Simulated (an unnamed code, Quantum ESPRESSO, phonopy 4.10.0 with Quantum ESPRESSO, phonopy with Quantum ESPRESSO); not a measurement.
**TlI (Pm-3m): converging finite-displacement phonons**

Which setting is enough for the force constants of TlI (Pm-3m)?

Calculated with Quantum ESPRESSO 7.5; DFT LDA, plane waves, GBRV ultrasoft pseudopotentials (first level).

Report form: the programs' logs are mostly left out.

The database entry behind the starting cell differs from later determinations by our own check (0.1 to 0.3 % short, probably kX units), so it need not match the best structure at ambient conditions.

## 1. The structure

The structure is cubic, space group Pm-3m (No. 221). Conventional cell: a = 4.198 Å, b = 4.198 Å, c = 4.198 Å, α = 90.00°, β = 90.00°, γ = 90.00°. Tl has 8 I at 3.64 Å nearest. Nearest to I lie 8 Tl at 3.64 Å. Farther neighbours and most contacts between anions are not listed.

## 2. A first look

A cheap run with smearing and empty bands tells whether the crystal has a gap, which sets the smearing width and the k meshes later on.

This step: DFT LDA, scalar-relativistic, plane waves, PAW (unnamed code).

Contents of input.yaml:

```yaml
crystal:
  lattice:
    - [4.198, 0.0, 0.0]
    - [0.0, 4.198, 0.0]
    - [0.0, 0.0, 4.198]
  atoms:
    - { symbol: Tl, position: [0.0, 0.0, 0.0] }
    - { symbol: I, position: [0.5, 0.5, 0.5] }
kpoints:
  mp_grid: { grid: [4, 4, 4] }
hamiltonian:
  xc: lda
scf:
  occupations: { method: gaussian, width: 0.1 }
output:
  forces: true
  stress: true
  eigenvalues: true
```

On the command line:

```console
$ dft run input.yaml --threads 2 --pin off --max-ram 5120MiB --backend cpu --events-out ev --progress --plain --runs-dir out
```

It took 1.5 s on 2 threads of Intel Xeon Platinum 8488C (Sapphire Rapids), shared host; peak memory 0.33 GiB.

Worked out from the results:

- pressure: -1.969 GPa
- gap on the k-mesh: 1.559 eV
- volume per atom: 36.99 Å³

A gap of 1.6 eV opens on this mesh, so the crystal is taken as an insulator; the start stands at -2.0 GPa.

## 3. Relaxing the cell, Quantum ESPRESSO LDA

A level has its own equilibrium cell, which is sought here. Plane waves with GBRV ultrasoft potentials: the basis doesn't move with the atoms and converges with the cutoff.

This step: DFT LDA, plane waves, GBRV ultrasoft pseudopotentials (Quantum ESPRESSO 7.5).

Contents of relax.py:

```python
import os
import numpy as np
from ase.io import read, write
from ase.calculators.espresso import Espresso, EspressoProfile
from ase.constraints import FixSymmetry
from ase.optimize import BFGS
from ase.filters import FrechetCellFilter

def calculator(label):
    return Espresso(profile=EspressoProfile(command='mpirun -n 2 pw.x -nk 2', pseudo_dir=os.path.abspath('pseudo')), directory=label,
                    pseudopotentials={'Tl': 'Tl.upf', 'I': 'I.upf'}, kpts=(6, 6, 6),
                    input_data=dict(ecutwfc=54.0, ecutrho=324.0, occupations='smearing', smearing='gaussian', degauss=0.002, conv_thr=1e-10,
                                    mixing_beta=0.7, electron_maxstep=200, tprnfor=True, tstress=True))

atoms = read('POSCAR')
atoms.set_constraint(FixSymmetry(atoms, symprec=1e-3))
atoms.calc = calculator('relax')
opt = BFGS(FrechetCellFilter(atoms), trajectory='relax.traj')
if not opt.run(fmax=0.002, steps=80):
    raise RuntimeError('relaxation not converged')
print('cell', atoms.cell.cellpar().round(4), 'volume per atom', round(atoms.get_volume() / len(atoms), 4))
```

Contents of POSCAR:

```
Tl I 
 1.0000000000000000
     4.1980000000000004    0.0000000000000000    0.0000000000000000
     0.0000000000000000    4.1980000000000004    0.0000000000000000
     0.0000000000000000    0.0000000000000000    4.1980000000000004
 Tl  I  
   1   1
Direct
  0.0000000000000000  0.0000000000000000  0.0000000000000000
  0.5000000000000000  0.5000000000000000  0.5000000000000000
```

On the command line:

```console
$ python relax.py
```

Hardware: 2 MPI ranks.

Step by step:

| step | energy less that of the first step (eV) | volume (Å³) |
| --- | --- | --- |
| 1 | 0.0000 | 73.98 |
| 2 | -0.0108 | 73.14 |
| 3 | -0.0479 | 65.50 |
| 4 | -0.0514 | 66.88 |
| 5 | -0.0513 | 66.69 |

| conventional cell, symmetrised | before | after | change |
| --- | --- | --- | --- |
| a (Å) | 4.198 | 4.055 | -3.4 % |
| b (Å) | 4.198 | 4.055 | -3.4 % |
| c (Å) | 4.198 | 4.055 | -3.4 % |
| volume (Å³/atom) | 36.99 | 33.35 | -9.9 % |

Final coordinates:

```cif
data_structure
_symmetry_space_group_name_H-M 'P 1'
_symmetry_Int_Tables_number 1
_cell_length_a 4.0553
_cell_length_b 4.0553
_cell_length_c 4.0553
_cell_angle_alpha 90.000
_cell_angle_beta 90.000
_cell_angle_gamma 90.000
_cell_volume 66.69
loop_
_atom_site_label
_atom_site_type_symbol
_atom_site_fract_x
_atom_site_fract_y
_atom_site_fract_z
_atom_site_occupancy
Tl1 Tl 0.00000 0.00000 0.00000 1
I2 I 0.50000 0.50000 0.50000 1
```

Numbers from this step:

- volume per atom: 33.35 Å³

The cutoff is raised for this step, since the stress converges more slowly than the forces and a low one would shrink the cell.

## 4. Displaced cells, shift 0.02 Å

At the zone centre all cells move alike, so single atoms of the unit cell are moved, by 0.02 Å along the few directions that symmetry leaves unlike.

Contents of forces.py:

```python
import os
import numpy as np
from ase.io import read, write
from ase.calculators.espresso import Espresso, EspressoProfile
from glob import glob

def calculator(label):
    return Espresso(profile=EspressoProfile(command='mpirun -n 2 pw.x -nk 2', pseudo_dir=os.path.abspath('pseudo')), directory=label,
                    pseudopotentials={'Tl': 'Tl.upf', 'I': 'I.upf'}, kpts=(6, 6, 6),
                    input_data=dict(ecutwfc=40.0, ecutrho=240.0, occupations='smearing', smearing='gaussian', degauss=0.002, conv_thr=1e-10,
                                    mixing_beta=0.7, electron_maxstep=200, tprnfor=True, tstress=False))

forces = []
for name in sorted(glob('POSCAR-*')):
    atoms = read(name, format='vasp')
    atoms.calc = calculator(name.replace('POSCAR', 'disp'))
    forces.append(atoms.get_forces())
    print(name, 'energy', round(atoms.get_potential_energy(), 6), 'eV  largest force', round(float(abs(forces[-1]).max()), 5), 'eV/A', flush=True)
np.save('forces.npy', np.array(forces))
```

Contents of POSCAR:

```
Tl I 
 1.0000000000000000
     4.0553295000000009    0.0000000000000000    0.0000000000000000
     0.0000000000000000    4.0553295000000009    0.0000000000000000
     0.0000000000000000    0.0000000000000000    4.0553295000000009
 Tl  I  
   1   1
Direct
  0.0000000000000000  0.0000000000000000  0.0000000000000000
  0.5000000000000000  0.5000000000000000  0.5000000000000000
```

Contents of displace.py:

```python
import phonopy
from phonopy.interface.calculator import read_crystal_structure, write_supercells_with_displacements

cell, info = read_crystal_structure('POSCAR', interface_mode='vasp')
ph = phonopy.Phonopy(cell, supercell_matrix=[1, 1, 1], primitive_matrix='P')
ph.generate_displacements(distance=0.02)
write_supercells_with_displacements('vasp', ph.supercell, ph.supercells_with_displacements)
ph.save('phonopy_disp.yaml')
print(len(ph.supercells_with_displacements), 'displaced supercells of', len(ph.supercell), 'atoms')
```

On the command line:

```console
$ python displace.py
$ python forces.py
```

The largest force component is 0.0086 eV/Å. The forces are taken at 40 Ry, well under the cutoff of the relaxation, so they carry a larger basis error.

## 5. Force constants by phonopy, shift 0.02 Å

Forces over shifts give the constants, symmetry fills in the rest, and the drift of the forces is removed so that the acoustic modes vanish at Γ.

Contents of phonons.py:

```python
import numpy as np
import phonopy

ph = phonopy.load('phonopy_disp.yaml', produce_fc=False, is_nac=False)
f = np.load('forces.npy')
ph.forces = f - f.mean(axis=1, keepdims=True)
ph.produce_force_constants()
ph.symmetrize_force_constants()
ph.run_qpoints([[0, 0, 0]])
print('THz', np.round(ph.qpoints.frequencies[0], 3))
ph.set_irreps([0, 0, 0], degeneracy_tolerance=0.05)
ph.show_irreps()
```

On the command line:

```console
$ python phonons.py
```

Worked out from the results:

| Item | Value |
| --- | --- |
| highest optical zone-centre mode (no LO-TO term) | 38.53 cm⁻¹ |
| lowest optical zone-centre mode | 38.53 cm⁻¹ |

No LO-TO term; unit eigenvectors of the mass-weighted matrix. Modes at Γ, with each element's share of the kinetic energy:

| mode | frequency (cm⁻¹) | symmetry | Tl % | I % |
| --- | --- | --- | --- | --- |
| 1 | 0.0 | T1u | 62 | 38 |
| 2 | 0.0 | T1u | 62 | 38 |
| 3 | 0.0 | T1u | 62 | 38 |
| 4 | 38.5 | T1u | 38 | 62 |
| 5 | 38.5 | T1u | 38 | 62 |
| 6 | 38.5 | T1u | 38 | 62 |

Displacements in mode 4 (38.5 cm⁻¹), the largest set to 1:
```
Tl1  0.00 -0.34 -0.62
I2   0.00  0.55  1.00
```

The lowest optical mode at Γ lies at 39 cm⁻¹.

## 6. Displaced cells, shift 0.001 Å

A small shift can drown in the noise of the forces and a large one picks up anharmonic terms, so the shift is scanned.

forces.py is that of step 4.

POSCAR is that of step 4.

Changes to displace.py since step 4:

```diff
@@ -5,3 +5,3 @@
 ph = phonopy.Phonopy(cell, supercell_matrix=[1, 1, 1], primitive_matrix='P')
-ph.generate_displacements(distance=0.02)
+ph.generate_displacements(distance=0.001)
 write_supercells_with_displacements('vasp', ph.supercell, ph.supercells_with_displacements)
```

On the command line:

```console
$ python displace.py
$ python forces.py
```

The largest force component is 4.2e-4 eV/Å; forces this small want a tight SCF.

## 7. Force constants by phonopy, shift 0.001 Å

phonons.py is that of step 5.

On the command line:

```console
$ python phonons.py
```

The highest optical mode goes from 38.5 cm⁻¹ in the first run to 38.0 cm⁻¹ in the same cell.

## 8. The two compared: Quantum ESPRESSO LDA GBRV ultrasoft 40 (own cell), shift 0.02 A and Quantum ESPRESSO LDA GBRV ultrasoft 40, shift 0.001 A

Modes are matched by rank at each shared wavevector, so modes of unlike symmetry can be paired where their order differs.

Worked out from the results:

```yaml
root_mean_square_difference: 0.51 cm⁻¹
largest_difference: 0.51 cm⁻¹
```

Mode numbers are those of the first run; the acoustic modes at Γ are left out. Frequencies side by side, by row:

| q (reciprocal lattice) | mode | Quantum ESPRESSO LDA GBRV ultrasoft 40 (own cell), shift 0.02 A (cm⁻¹) | Quantum ESPRESSO LDA GBRV ultrasoft 40, shift 0.001 A (cm⁻¹) |
| --- | --- | --- | --- |
| 0 0 0 | 4 | 38.53 | 38.02 |
| 0 0 0 | 5 | 38.53 | 38.02 |
| 0 0 0 | 6 | 38.53 | 38.02 |

The largest difference on the solved modes is 0.51 cm⁻¹, 1.3 % of the first level's highest frequency.

## 9. Forces on displaced atoms, shift 0.005 Å

forces.py is that of step 6.

POSCAR is that of step 6.

Changes to displace.py since step 6:

```diff
@@ -5,3 +5,3 @@
 ph = phonopy.Phonopy(cell, supercell_matrix=[1, 1, 1], primitive_matrix='P')
-ph.generate_displacements(distance=0.001)
+ph.generate_displacements(distance=0.005)
 write_supercells_with_displacements('vasp', ph.supercell, ph.supercells_with_displacements)
```

On the command line:

```console
$ python displace.py
$ python forces.py
```

The largest force component is 0.0021 eV/Å; forces this small want a tight SCF.

## 10. From forces to phonons, shift 0.005 Å

phonons.py is that of step 7.

On the command line:

```console
$ python phonons.py
```

The highest optical mode goes from 38.5 cm⁻¹ in the first run to 38.2 cm⁻¹ in the same cell.

## 11. The two compared: Quantum ESPRESSO LDA GBRV ultrasoft 40 (own cell), shift 0.02 A and Quantum ESPRESSO LDA GBRV ultrasoft 40, shift 0.005 A

Modes are paired by rank here, not by symmetry.

Numbers from this step:

| Property | Result |
| --- | --- |
| root-mean-square difference | 0.28 cm⁻¹ |
| largest difference | 0.28 cm⁻¹ |

Mode numbers are those of the first run; the acoustic modes at Γ are left out. Frequencies side by side, by row:

| q (reciprocal lattice) | mode | Quantum ESPRESSO LDA GBRV ultrasoft 40 (own cell), shift 0.02 A (cm⁻¹) | Quantum ESPRESSO LDA GBRV ultrasoft 40, shift 0.005 A (cm⁻¹) |
| --- | --- | --- | --- |
| 0 0 0 | 4 | 38.53 | 38.25 |
| 0 0 0 | 5 | 38.53 | 38.25 |
| 0 0 0 | 6 | 38.53 | 38.25 |

The largest difference on the solved modes is 0.28 cm⁻¹, 0.73 % of the first level's highest frequency.

## 12. Displaced cells, shift 0.05 Å

forces.py is that of step 9.

POSCAR is that of step 9.

Changes to displace.py since step 9:

```diff
@@ -5,3 +5,3 @@
 ph = phonopy.Phonopy(cell, supercell_matrix=[1, 1, 1], primitive_matrix='P')
-ph.generate_displacements(distance=0.005)
+ph.generate_displacements(distance=0.05)
 write_supercells_with_displacements('vasp', ph.supercell, ph.supercells_with_displacements)
```

On the command line:

```console
$ python displace.py
$ python forces.py
```

The largest force component is 0.022 eV/Å.

## 13. From forces to phonons, shift 0.05 Å

phonons.py is that of step 10.

On the command line:

```console
$ python phonons.py
```

The highest optical mode goes from 38.5 cm⁻¹ in the first run to 38.8 cm⁻¹ in the same cell.

## 14. The two compared: Quantum ESPRESSO LDA GBRV ultrasoft 40 (own cell), shift 0.02 A and Quantum ESPRESSO LDA GBRV ultrasoft 40, shift 0.05 A

Worked out from the results:

```
root-mean-square difference : 0.29 cm⁻¹
largest difference          : 0.29 cm⁻¹
```

Mode numbers are those of the first run; the acoustic modes at Γ are left out. Frequencies side by side, by row:

| q (reciprocal lattice) | mode | Quantum ESPRESSO LDA GBRV ultrasoft 40 (own cell), shift 0.02 A (cm⁻¹) | Quantum ESPRESSO LDA GBRV ultrasoft 40, shift 0.05 A (cm⁻¹) |
| --- | --- | --- | --- |
| 0 0 0 | 4 | 38.53 | 38.82 |
| 0 0 0 | 5 | 38.53 | 38.82 |
| 0 0 0 | 6 | 38.53 | 38.82 |

The largest difference on the solved modes is 0.29 cm⁻¹, 0.75 % of the first level's highest frequency.

## 15. Displaced cells, shift 0.1 Å

forces.py is that of step 12.

POSCAR is that of step 12.

Changes to displace.py since step 12:

```diff
@@ -5,3 +5,3 @@
 ph = phonopy.Phonopy(cell, supercell_matrix=[1, 1, 1], primitive_matrix='P')
-ph.generate_displacements(distance=0.05)
+ph.generate_displacements(distance=0.1)
 write_supercells_with_displacements('vasp', ph.supercell, ph.supercells_with_displacements)
```

On the command line:

```console
$ python displace.py
$ python forces.py
```

The largest force component is 0.045 eV/Å.

## 16. Force constants by phonopy, shift 0.1 Å

phonons.py is that of step 13.

On the command line:

```console
$ python phonons.py
```

The highest optical mode goes from 38.5 cm⁻¹ in the first run to 39.5 cm⁻¹ in the same cell.

## 17. Side by side: Quantum ESPRESSO LDA GBRV ultrasoft 40 (own cell), shift 0.02 A and Quantum ESPRESSO LDA GBRV ultrasoft 40, shift 0.1 A

Numbers from this step:

- root-mean-square difference: 0.99 cm⁻¹
- largest difference: 0.99 cm⁻¹

Mode numbers are those of the first run; the acoustic modes at Γ are left out. Frequencies side by side, by row:

| q (reciprocal lattice) | mode | Quantum ESPRESSO LDA GBRV ultrasoft 40 (own cell), shift 0.02 A (cm⁻¹) | Quantum ESPRESSO LDA GBRV ultrasoft 40, shift 0.1 A (cm⁻¹) |
| --- | --- | --- | --- |
| 0 0 0 | 4 | 38.53 | 39.52 |
| 0 0 0 | 5 | 38.53 | 39.52 |
| 0 0 0 | 6 | 38.53 | 39.52 |

The largest difference on the solved modes is 0.99 cm⁻¹, 2.6 % of the first level's highest frequency.

## 18. Displaced cells, shift 0.2 Å

forces.py is that of step 15.

POSCAR is that of step 15.

Changes to displace.py since step 15:

```diff
@@ -5,3 +5,3 @@
 ph = phonopy.Phonopy(cell, supercell_matrix=[1, 1, 1], primitive_matrix='P')
-ph.generate_displacements(distance=0.1)
+ph.generate_displacements(distance=0.2)
 write_supercells_with_displacements('vasp', ph.supercell, ph.supercells_with_displacements)
```

On the command line:

```console
$ python displace.py
$ python forces.py
```

Hardware: 2 MPI ranks.

The largest force component is 0.10 eV/Å.

## 19. Force constants by phonopy, shift 0.2 Å

phonons.py is that of step 16.

On the command line:

```console
$ python phonons.py
```

The highest optical mode goes from 39 cm⁻¹ in the first run to 42 cm⁻¹ in the same cell.

## 20. The two compared: Quantum ESPRESSO LDA GBRV ultrasoft 40 (own cell), shift 0.02 A and Quantum ESPRESSO LDA GBRV ultrasoft 40, shift 0.2 A

Numbers from this step:

| Item | Value |
| --- | --- |
| root-mean-square difference | 3.5 cm⁻¹ |
| largest difference | 3.5 cm⁻¹ |

Optical modes, paired by symmetry label. Frequencies side by side, by row:

| q (reciprocal lattice) | mode | Quantum ESPRESSO LDA GBRV ultrasoft 40 (own cell), shift 0.02 A (cm⁻¹) | Quantum ESPRESSO LDA GBRV ultrasoft 40, shift 0.2 A (cm⁻¹) |
| --- | --- | --- | --- |
| 0 0 0 | 4 | 38.5 | 42 |
| 0 0 0 | 5 | 38.5 | 42 |
| 0 0 0 | 6 | 38.5 | 42 |

The largest difference on the solved modes is 3.5 cm⁻¹, 9.1 % of the first level's highest frequency, on a mode that goes from 38 to 42 cm⁻¹.

## 21. The ladder

Results are set side by side.

Optical modes at the zone centre, no LO-TO term. Levels:

| level | volume (Å³/atom) | highest (cm⁻¹) | median (cm⁻¹) | lowest optical (cm⁻¹) | imaginary modes |
| --- | --- | --- | --- | --- | --- |
| Quantum ESPRESSO LDA GBRV ultrasoft 40 (own cell), shift 0.02 A | 33.35 | 38.5 | 38.5 | 38.5 | 0 |
| Quantum ESPRESSO LDA GBRV ultrasoft 40, shift 0.001 A | 33.35 | 38 | 38 | 38 | 0 |
| Quantum ESPRESSO LDA GBRV ultrasoft 40, shift 0.005 A | 33.35 | 38.2 | 38.2 | 38.2 | 0 |
| Quantum ESPRESSO LDA GBRV ultrasoft 40, shift 0.05 A | 33.35 | 38.8 | 38.8 | 38.8 | 0 |
| Quantum ESPRESSO LDA GBRV ultrasoft 40, shift 0.1 A | 33.35 | 39.5 | 39.5 | 39.5 | 0 |
| Quantum ESPRESSO LDA GBRV ultrasoft 40, shift 0.2 A | 33.35 | 42 | 42 | 42 | 0 |

The highest mode spans 38.0 to 42.0 cm⁻¹ over the rows.

## 22. Results

| Item | Value |
| --- | --- |
| space group after relaxation | Pm-3m |
| highest and lowest optical mode, Quantum ESPRESSO LDA GBRV ultrasoft 40 (own cell), shift 0.02 A | 38 and 38 cm⁻¹ |
| highest and lowest optical mode, Quantum ESPRESSO LDA GBRV ultrasoft 40, shift 0.001 A | 38 and 38 cm⁻¹ |
| highest and lowest optical mode, Quantum ESPRESSO LDA GBRV ultrasoft 40, shift 0.005 A | 38 and 38 cm⁻¹ |
| highest and lowest optical mode, Quantum ESPRESSO LDA GBRV ultrasoft 40, shift 0.05 A | 39 and 39 cm⁻¹ |
| highest and lowest optical mode, Quantum ESPRESSO LDA GBRV ultrasoft 40, shift 0.1 A | 40 and 40 cm⁻¹ |
| highest and lowest optical mode, Quantum ESPRESSO LDA GBRV ultrasoft 40, shift 0.2 A | 42 and 42 cm⁻¹ |
| highest optical zone-centre mode (no LO-TO term) (first level) | 38.5 cm⁻¹ |

In words: Of the settings tried, shift 0.001 Å, shift 0.005 Å, shift 0.05 Å and shift 0.1 Å hold all modes within 1 cm⁻¹ of the first run, whose highest mode lies at 39 cm⁻¹. With Quantum ESPRESSO LDA the optical modes of TlI at the zone centre lie at 39 cm⁻¹, so it is stable at Γ. Without the LO-TO term the highest polar mode is the transverse one. The rows at large shifts hold anharmonic terms. No row of the table has an imaginary mode at the zone centre; other wavevectors were not solved. Against the first run, shift 0.005 Å comes nearest (0.3 cm⁻¹ at most) and shift 0.2 Å is farthest (3.5 cm⁻¹). The first run is the reference of this series, not a converged limit; all members share its relaxed cell. Only the limit of small shifts gives harmonic frequencies; anharmonic terms grow as the square of the shift, soonest in soft modes. Linewidths and thermal expansion are left out. Spin-orbit coupling is left out, which can matter for the heavy elements here.

[Host names and launcher messages were left out of these logs when they were recorded.]

[Logs are printed without paths, hosts, clocks, repeated set-up lines and the standing remarks that a program may print on its own settings, such as how far it seeks lower states.]

[Hosts, paths, dates, database ids (printed as entryN), source tags and the programs' standing remarks are cut or masked in the printed files.]
